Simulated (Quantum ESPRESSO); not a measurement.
# ZrO2 (Cubic zirconia): phonons by level of theory, part 4 of 6

Wanted: the same phonon run on ZrO2 (Cubic zirconia) at several levels.

Quantum ESPRESSO 7.5; DFT LDA, scalar-relativistic, plane waves, PseudoDojo norm-conserving pseudopotentials.

So far, mean static dielectric tensor (ions relaxed, fixed cell): step 6 (zone-centre analysis) 36.5; step 11 (PBE PseudoDojo norm-conserving, cell volume +5.4 %) 48.5.

The database entry behind the starting cell differs from later determinations by our own check (about 0.5 % short), so it need not match the best structure at ambient conditions.

### 13. A frozen mode, PBE, PseudoDojo NC

Level of this step: DFT PBE, scalar-relativistic, plane waves, PseudoDojo norm-conserving pseudopotentials (Quantum ESPRESSO).

The atoms are moved along one mode, by 0.015 Å at most in any Cartesian component, and the restoring forces give its frequency without the response code: a check of the response kernel of this functional.

Contents of frozen.in:

```
 &control
    calculation='scf',
    prefix='x',
    outdir='./tmp',
    pseudo_dir='./pseudo',
    tprnfor=.true.,
 /
 &system
    ibrav=2,
    celldm(1)=9.66231864,
    nat=3,
    ntyp=2,
    ecutwfc=84.0,
    occupations='fixed',
    nbnd=14,
 /
 &electrons
    conv_thr=1.0d-11,
    mixing_beta=0.7,
    electron_maxstep=100,
 /
ATOMIC_SPECIES
 Zr     91.2240  Zr.upf
 O      15.9990  O.upf
ATOMIC_POSITIONS crystal
 Zr     0.001120472  -0.000984842  -0.001073508
 O      0.746806287   0.752807007   0.753060300
 O      0.246806287   0.252807007   0.253060300
K_POINTS automatic
 8 8 8 0 0 0
```

Command:

```bash
$ OMP_NUM_THREADS=1 mpirun -n 4 pw.x -nk 4 -in frozen.in > frozen.out
```

The log of the run:

```text
[banners, grids, parts of the stress and lines that vanish by symmetry left out]
[banner, memory and clock lines left out]
Program PWSCF v.7.5

[...]
kinetic-energy cutoff     =      84.0000  Ry
     charge density cutoff     =     336.0000  Ry
     scf convergence threshold =      1.0E-11
[...]
Exchange-correlation= PBE
                           (   1   4   3   4   0   0   0)
[...]
number of k points=   260
[...]
End of self-consistent calculation
[...]
highest occupied, lowest unoccupied level (ev):    12.0019   15.3288
!    total energy              =    -167.81366910 Ry
[...]
convergence has been achieved in  17 iterations
[...]
atom    1 type  1   force =     0.00007550    0.00331543   -0.00021864
     atom    2 type  2   force =    -0.00005748   -0.00165816    0.00011614
     atom    3 type  2   force =    -0.00001802   -0.00165727    0.00010250
     Total force =     0.004071     Total SCF correction =     0.000000

     XML data file, charge density, pseudopotentials, collected wavefunctions
```

Run time: 44 s. Hardware: 4 MPI ranks of Intel Xeon 6975P-C (Granite Rapids), shared host; 2.9 min of CPU time.

This step gave:

| Item | Value |
| --- | --- |
| gap on the k-mesh | 3.327 eV |
| frequency from the forces | 219.8 cm⁻¹ |
| frequency from linear response | 219.3 cm⁻¹ |

The forces give 219.8 cm⁻¹ against 219.3 cm⁻¹ from linear response after the sum rule.

### 14. Relaxing the cell and atoms, optB88-vdW, GBRV ultrasoft

The potential files change with the level, under the same file names as before; they were made for another functional, which input_dft overrides.

This step: DFT optB88-vdW, scalar-relativistic, plane waves, GBRV ultrasoft pseudopotentials (Quantum ESPRESSO 7.5).

Contents of relax.in:

```
 &control
    calculation='vc-relax',
    prefix='x',
    outdir='./tmp',
    pseudo_dir='./pseudo',
    tprnfor=.true.,
    tstress=.true.,
    forc_conv_thr=2.0d-05,
    etot_conv_thr=1.0d-07,
    nstep=40,
 /
 &system
    ibrav=2,
    celldm(1)=9.49455726,
    nat=3,
    ntyp=2,
    ecutwfc=54,
    ecutrho=324.0,
    input_dft='vdw-df-obk8',
    occupations='fixed',
    nbnd=14,
 /
 &electrons
    conv_thr=1.0d-11,
    mixing_beta=0.7,
    electron_maxstep=100,
 /
 &ions
 /
 &cell
    press_conv_thr=0.2,
 /
ATOMIC_SPECIES
 Zr     91.2240  Zr.upf
 O      15.9990  O.upf
ATOMIC_POSITIONS crystal
 Zr     0.000000000   0.000000000   0.000000000
 O      0.750000000   0.750000000   0.750000000
 O      0.250000000   0.250000000   0.250000000
K_POINTS automatic
 8 8 8 0 0 0
```

Command:

```bash
$ OMP_NUM_THREADS=1 mpirun -n 4 pw.x -nk 4 -in relax.in > relax.out
```

The log of the run:

```text
[banners, grids, parts of the stress and lines that vanish by symmetry left out]
[banner, memory and clock lines left out]
Program PWSCF v.7.5

[...]
Exchange-correlation= VDW-DF-OBK8
                           (   1   4  23   0   1   0   0)
[...]
kinetic-energy cutoff     =      54.0000  Ry
     charge density cutoff     =     324.0000  Ry
     scf convergence threshold =      1.0E-11
[...]
energy convergence thresh.=      1.0E-07
     force convergence thresh. =      2.0E-05
     press convergence thresh. =      2.0E-01
     Exchange-correlation= VDW-DF-OBK8
                           (   1   4  23   0   1   0   0)
[...]
48 Sym. Ops., with inversion, found
[...]
number of k points=    29
[...]
End of self-consistent calculation
[...]
highest occupied, lowest unoccupied level (ev):    12.7219   16.2095
[...]
charge density cutoff     =     324.0000  Ry
     scf convergence threshold =      1.0E-13
[...]
press convergence thresh. =      2.0E-01
     Exchange-correlation= VDW-DF-OBK8
                           (   1   4  23   0   1   0   0)
[...]
48 Sym. Ops., with inversion, found
[...]
number of k points=    29
[...]
End of self-consistent calculation
[...]
highest occupied, lowest unoccupied level (ev):    11.8857   15.2304
!    total energy              =    -164.70252086 Ry
[...]
convergence has been achieved in  17 iterations
[...]
atom    1 type  1   force =     0.00000000    0.00000000    0.00000000
     atom    2 type  2   force =     0.00000000    0.00000000    0.00000000
     atom    3 type  2   force =     0.00000000    0.00000000    0.00000000
     Total force =     0.000000     Total SCF correction =     0.000000
[...]
total   stress  (Ry/bohr**3)                   (kbar)     P=        0.15
[...]
XML data file, charge density, pseudopotentials, collected wavefunctions
```

Run time: 39 s. Hardware: 4 MPI ranks.

Relaxation path:

```csv
step,energy less that of the first step (eV),largest force (eV/Å),pressure (GPa),volume (Å³)
1,0.0000,0.0000,13.63,31.71
2,-0.0579,0.0000,-4.34,33.96
3,-0.0664,0.0000,-0.36,33.39
4,-0.0665,0.0000,0.01,33.34
5,-0.0665,0.0000,0.00,33.34
6,-0.0690,0.0000,0.01,33.34
```

| conventional cell, symmetrised | before | after | change |
| --- | --- | --- | --- |
| a (Å) | 5.024 | 5.109 | +1.7 % |
| b (Å) | 5.024 | 5.109 | +1.7 % |
| c (Å) | 5.024 | 5.109 | +1.7 % |
| volume (Å³/atom) | 10.57 | 11.11 | +5.1 % |

Final coordinates:

```cif
data_structure
_symmetry_space_group_name_H-M 'P 1'
_symmetry_Int_Tables_number 1
_cell_length_a 3.6127
_cell_length_b 3.6127
_cell_length_c 3.6127
_cell_angle_alpha 60.000
_cell_angle_beta 60.000
_cell_angle_gamma 60.000
_cell_volume 33.34
loop_
_atom_site_label
_atom_site_type_symbol
_atom_site_fract_x
_atom_site_fract_y
_atom_site_fract_z
_atom_site_occupancy
Zr1 Zr 0.00000 0.00000 0.00000 1
O2 O 0.75000 0.75000 0.75000 1
O3 O 0.25000 0.25000 0.25000 1
```

Numbers from this step:

| Quantity | Value |
| --- | --- |
| volume per atom | 11.11 Å³ |
| pressure | 0.015 GPa |
| gap on the k-mesh | 3.345 eV |

The volume changes by +5.1 % from the cell with which this run began.

### 15. Ground state, optB88-vdW, GBRV ultrasoft

Contents of scf.in:

```
 &control
    calculation='scf',
    prefix='x',
    outdir='./tmp',
    pseudo_dir='./pseudo',
    tprnfor=.true.,
    tstress=.true.,
 /
 &system
    ibrav=2,
    celldm(1)=9.6548139,
    nat=3,
    ntyp=2,
    ecutwfc=45.0,
    ecutrho=270.0,
    input_dft='vdw-df-obk8',
    occupations='fixed',
    nbnd=14,
 /
 &electrons
    conv_thr=1.0d-12,
    mixing_beta=0.7,
    electron_maxstep=100,
 /
ATOMIC_SPECIES
 Zr     91.2240  Zr.upf
 O      15.9990  O.upf
ATOMIC_POSITIONS crystal
 Zr     0.000000000   0.000000000   0.000000000
 O      0.750000000   0.750000000   0.750000000
 O      0.250000000   0.250000000   0.250000000
K_POINTS automatic
 8 8 8 0 0 0
```

Command:

```bash
$ OMP_NUM_THREADS=1 mpirun -n 4 pw.x -nk 4 -in scf.in > scf.out
```

The log of the run:

```text
[banners, grids, parts of the stress and lines that vanish by symmetry left out]
[banner, memory and clock lines left out]
Program PWSCF v.7.5

[...]
Exchange-correlation= VDW-DF-OBK8
                           (   1   4  23   0   1   0   0)
[...]
kinetic-energy cutoff     =      45.0000  Ry
     charge density cutoff     =     270.0000  Ry
     scf convergence threshold =      1.0E-12
[...]
Exchange-correlation= VDW-DF-OBK8
                           (   1   4  23   0   1   0   0)
[...]
48 Sym. Ops., with inversion, found
[...]
number of k points=    29
[...]
End of self-consistent calculation
[...]
highest occupied, lowest unoccupied level (ev):    11.8869   15.2314
!    total energy              =    -164.70161339 Ry
[...]
convergence has been achieved in  17 iterations
[...]
atom    1 type  1   force =    -0.00000000   -0.00000000    0.00000000
     atom    2 type  2   force =     0.00000000    0.00000000    0.00000000
     atom    3 type  2   force =     0.00000000    0.00000000   -0.00000000
     Total force =     0.000000     Total SCF correction =     0.000000
[...]
total   stress  (Ry/bohr**3)                   (kbar)     P=        1.65
[...]
XML data file, charge density, pseudopotentials, collected wavefunctions
```

The job ended after 20 s (4 MPI ranks).

This step gave:

| Property | Result |
| --- | --- |
| pressure | 0.1650 GPa |

### 16. Zone-centre response, optB88-vdW, GBRV ultrasoft

It starts from a fresh copy of the ground state of step 15.

Contents of ph.in:

```
phonons
 &inputph
    prefix='x',
    outdir='./tmp',
    fildyn='g.dyn',
    tr2_ph=1.0d-18,
    epsil=.true.,
 /
0.000000000000 0.000000000000 0.000000000000
```

Command:

```bash
$ OMP_NUM_THREADS=1 mpirun -n 4 ph.x -nk 4 -in ph.in > ph.out
```

The log of the run:

```text
[banners, grids, parts of the stress and lines that vanish by symmetry left out]
[banner, memory and clock lines left out]
Program PHONON v.7.5

[...]
Exchange-correlation= VDW-DF-OBK8
                           (   1   4  23   0   1   0   0)
[...]
kinetic-energy cut-off    =      45.0000  Ry
     charge density cut-off    =     270.0000  Ry
     convergence threshold     =      1.0E-18
[...]
Exchange-correlation= VDW-DF-OBK8
                           (   1   4  23   0   1   0   0)
[...]
q = (   0.0000000   0.0000000   0.0000000 )
     49 Sym.Ops. (with q -> -q+G )
     G cutoff =  637.5171  (  16865 G-vectors)     FFT grid: ( 36, 36, 36)
     G cutoff =  425.0114  (   9257 G-vectors)  smooth grid: ( 30, 30, 30)
     number of k points=    29
[...]
Mode symmetry, O_h (m-3m)  point group:
[...]
Dielectric constant
[...]
End of electric fields calculation
          Dielectric constant in cartesian axis
[...]
Effective charges Sum: Mean:       -0.00396
[...]
Effective charges (d Force / dE) in cartesian axis with asr applied:
           atom    1  Zr    Mean Z*:        5.74557
[...]
atom    2  O     Mean Z*:       -2.87278
[...]
atom    3  O     Mean Z*:       -2.87278
[...]
q = (    0.000000000   0.000000000   0.000000000 )
[...]
freq (    1) =       0.490253 [THz] =      16.353088 [cm-1]
     freq (    2) =       0.490253 [THz] =      16.353088 [cm-1]
     freq (    3) =       0.490253 [THz] =      16.353088 [cm-1]
     freq (    4) =       7.140114 [THz] =     238.168578 [cm-1]
     freq (    5) =       7.140114 [THz] =     238.168578 [cm-1]
     freq (    6) =       7.140114 [THz] =     238.168578 [cm-1]
     freq (    7) =      16.845986 [THz] =     561.921611 [cm-1]
     freq (    8) =      16.845986 [THz] =     561.921611 [cm-1]
     freq (    9) =      16.845986 [THz] =     561.921611 [cm-1]
[...]
Mode symmetry, O_h (m-3m)  point group:
     freq (   1-   3) =         16.4  [cm-1]   --> T_1u G_15  G_4- I
     freq (   4-   6) =        238.2  [cm-1]   --> T_1u G_15  G_4- I
     freq (   7-   9) =        561.9  [cm-1]   --> T_2g G_25' G_5+ R
```

Wall time 90 s (4 MPI ranks).

Read from the output:

| Quantity | Value |
| --- | --- |
| miss of the charge sum rule | 0.003970 e |
| largest acoustic frequency at the zone centre before the sum rule | 16.35 cm⁻¹ |
| highest optical zone-centre mode (no LO-TO term) | 561.9 cm⁻¹ |
| lowest optical zone-centre mode | 238.2 cm⁻¹ |
| mean high-frequency dielectric constant | 5.758 |
| largest Born charge in size (third of the trace) | 5.744 e |

Born charge (rows field, columns displacement), before the sum rule (e), principal values of the symmetric part by kind of site:

```
atom  atoms with these values    low  middle   high   mean
 Zr1                        1   5.74    5.74   5.74   5.74
  O2                        2  -2.87   -2.87  -2.87  -2.87
```

In full for O2:

```
-2.87  0.00  0.00
 0.00 -2.87  0.00
 0.00  0.00 -2.87
```

The acoustic modes at Γ come out as far as 16.4 cm⁻¹ from zero, where they should vanish, a sizeable error of basis and grid or of the response kernel of this functional; the Born charges miss their sum rule by 0.0040 e, which is good.

### 17. Modes with the sum rule, optB88-vdW, GBRV ultrasoft

Contents of dynmat.in:

```
 &input
    fildyn='g.dyn',
    asr='simple',
    fileig='dynmat.eig',
    lperm=.true.,
 /
```

Command:

```bash
$ dynmat.x -in dynmat.in > dynmat.out
```

The log of the run:

```text
[banners, grids, parts of the stress and lines that vanish by symmetry left out]
[banner, memory and clock lines left out]
Program DYNMAT v.7.5

     Reading Dynamical Matrix from file g.dyn
     ...Force constants read
     ...epsilon and Z* read
     A direction for q was not specified:TO-LO splitting will be absent

     Polarizability (A^3 units)
     multiply by 0.386698 for Clausius-Mossotti correction
        12.623775    0.000000   -0.000000
         0.000000   12.623775   -0.000000
[...]
IR activities are in (D/A)^2/amu units

# mode   [cm-1]    [THz]      IR
    1      0.00    0.0000    0.0000
    2      0.00    0.0000    0.0000
[...]
8    561.18   16.8237    0.0000
    9    561.18   16.8237    0.0000

Electronic dielectric permittivity tensor (relative, adimensional)
[...]
... with zone-center polar mode contributions
[...]
0.000000   42.428380   -0.000000
         0.000000   -0.000000   42.428380

[end of the log left out, with the tail of the file of modes that dynmat.x writes under the same name]
```

Wall time 0.7 s (1 thread).

This step gave:

```yaml
highest_optical_zone_centre_mode_no_lo_to_term: 561.2 cm⁻¹
lowest_optical_zone_centre_mode: 236.8 cm⁻¹
mean_static_dielectric_constant: 42.43
```

Unit eigenvectors of the mass-weighted matrix after the sum rule; no LO-TO term. The modes at Γ (shares of kinetic energy by element, %):

```csv
mode,frequency (cm⁻¹),symmetry,Zr %,O %
1,0.0,acoustic,74,26
2,0.0,acoustic,74,26
3,0.0,acoustic,74,26
4,236.8,T1u,26,74
5,236.8,T1u,26,74
6,236.8,T1u,26,74
7,561.2,T2g,0,100
8,561.2,T2g,0,100
9,561.2,T2g,0,100
```

With optB88-vdW and GBRV ultrasoft the highest optical mode lies at 561 cm⁻¹, -3.7 % from the first level, in a cell 5.1 % larger.

### 18. Check by a frozen phonon, optB88-vdW, GBRV ultrasoft

The atoms are moved along one mode, by 0.015 Å at most in any Cartesian component, and the restoring forces give its frequency without the response code: a check of the response kernel of this functional.

Contents of frozen.in:

```
 &control
    calculation='scf',
    prefix='x',
    outdir='./tmp',
    pseudo_dir='./pseudo',
    tprnfor=.true.,
 /
 &system
    ibrav=2,
    celldm(1)=9.6548139,
    nat=3,
    ntyp=2,
    ecutwfc=45.0,
    ecutrho=270.0,
    input_dft='vdw-df-obk8',
    occupations='fixed',
    nbnd=14,
 /
 &electrons
    conv_thr=1.0d-11,
    mixing_beta=0.7,
    electron_maxstep=100,
 /
ATOMIC_SPECIES
 Zr     91.2240  Zr.upf
 O      15.9990  O.upf
ATOMIC_POSITIONS crystal
 Zr     0.000000000   0.000000000   0.000000000
 O      0.747003438   0.752996562   0.752875305
 O      0.252996562   0.247003438   0.247124695
K_POINTS automatic
 8 8 8 0 0 0
```

Command:

```bash
$ OMP_NUM_THREADS=1 mpirun -n 4 pw.x -nk 4 -in frozen.in > frozen.out
```

The log of the run:

```text
[banners, grids, parts of the stress and lines that vanish by symmetry left out]
[banner, memory and clock lines left out]
Program PWSCF v.7.5

[...]
Exchange-correlation= VDW-DF-OBK8
                           (   1   4  23   0   1   0   0)
[...]
kinetic-energy cutoff     =      45.0000  Ry
     charge density cutoff     =     270.0000  Ry
     scf convergence threshold =      1.0E-11
[...]
Exchange-correlation= VDW-DF-OBK8
                           (   1   4  23   0   1   0   0)
[...]
2 Sym. Ops., with inversion, found
[...]
number of k points=   260
[...]
End of self-consistent calculation
[...]
highest occupied, lowest unoccupied level (ev):    11.8892   15.2310
!    total energy              =    -164.70130669 Ry
[...]
convergence has been achieved in  16 iterations
[...]
atom    1 type  1   force =     0.00000000    0.00000000    0.00000000
     atom    2 type  2   force =    -0.00022318   -0.01082047    0.00000688
     atom    3 type  2   force =     0.00022318    0.01082047   -0.00000688
     Total force =     0.015306     Total SCF correction =     0.000000

     XML data file, charge density, pseudopotentials, collected wavefunctions
```

Elapsed: 35 s, on 4 MPI ranks.

Read from the output:

```yaml
gap_on_the_k_mesh: 3.342 eV
frequency_from_the_forces: 561.5 cm⁻¹
frequency_from_linear_response: 561.2 cm⁻¹
```

The forces give 561.5 cm⁻¹ against 561.2 cm⁻¹ from linear response after the sum rule and 561.9 cm⁻¹ before it.

### 19. Check by a frozen phonon, optB88-vdW, GBRV ultrasoft

The atoms are moved along one mode, by 0.015 Å at most in any Cartesian component, and the restoring forces give its frequency without the response code: a check of the response kernel of this functional.

frozen.in, as its differences from that of step 18:

```diff
@@ -27,5 +27,5 @@
 ATOMIC_POSITIONS crystal
- Zr     0.000000000   0.000000000   0.000000000
- O      0.747003438   0.752996562   0.752875305
- O      0.252996562   0.247003438   0.247124695
+ Zr     0.001093093  -0.001125124   0.000966593
+ O      0.746883505   0.753207501   0.747244628
+ O      0.246883505   0.253207501   0.247244628
 K_POINTS automatic
```

The log of the run:

```text
[banners, grids, parts of the stress and lines that vanish by symmetry left out]
[banner, memory and clock lines left out]
Program PWSCF v.7.5

[...]
Exchange-correlation= VDW-DF-OBK8
                           (   1   4  23   0   1   0   0)
[...]
kinetic-energy cutoff     =      45.0000  Ry
     charge density cutoff     =     270.0000  Ry
     scf convergence threshold =      1.0E-11
[...]
Exchange-correlation= VDW-DF-OBK8
                           (   1   4  23   0   1   0   0)
[...]
number of k points=   260
[...]
End of self-consistent calculation
[...]
highest occupied, lowest unoccupied level (ev):    11.8885   15.2317
!    total energy              =    -164.70153920 Ry
[...]
convergence has been achieved in  15 iterations
[...]
atom    1 type  1   force =     0.00386153    0.00029741    0.00005992
     atom    2 type  2   force =    -0.00193039   -0.00014381   -0.00000568
     atom    3 type  2   force =    -0.00193114   -0.00015360   -0.00005424
     Total force =     0.004744     Total SCF correction =     0.000000

     XML data file, charge density, pseudopotentials, collected wavefunctions
```

Elapsed: 33 s, on 4 MPI ranks; 2.2 min of CPU time.

Numbers from this step:

- gap on the k-mesh: 3.343 eV
- frequency from the forces: 237.2 cm⁻¹
- frequency from linear response: 236.8 cm⁻¹

The forces give 237.2 cm⁻¹ against 236.8 cm⁻¹ from linear response after the sum rule and 238.2 cm⁻¹ before it.

[end of part 4 of 6]

[Host names and launcher messages were left out of these logs when they were recorded.]

[Logs are printed without paths, hosts, clocks, repeated set-up lines and the standing remarks that a program may print on its own settings, such as how far it seeks lower states.]

[Hosts, paths, dates, database ids (printed as entryN), source tags and the programs' standing remarks are cut or masked in the printed files.]
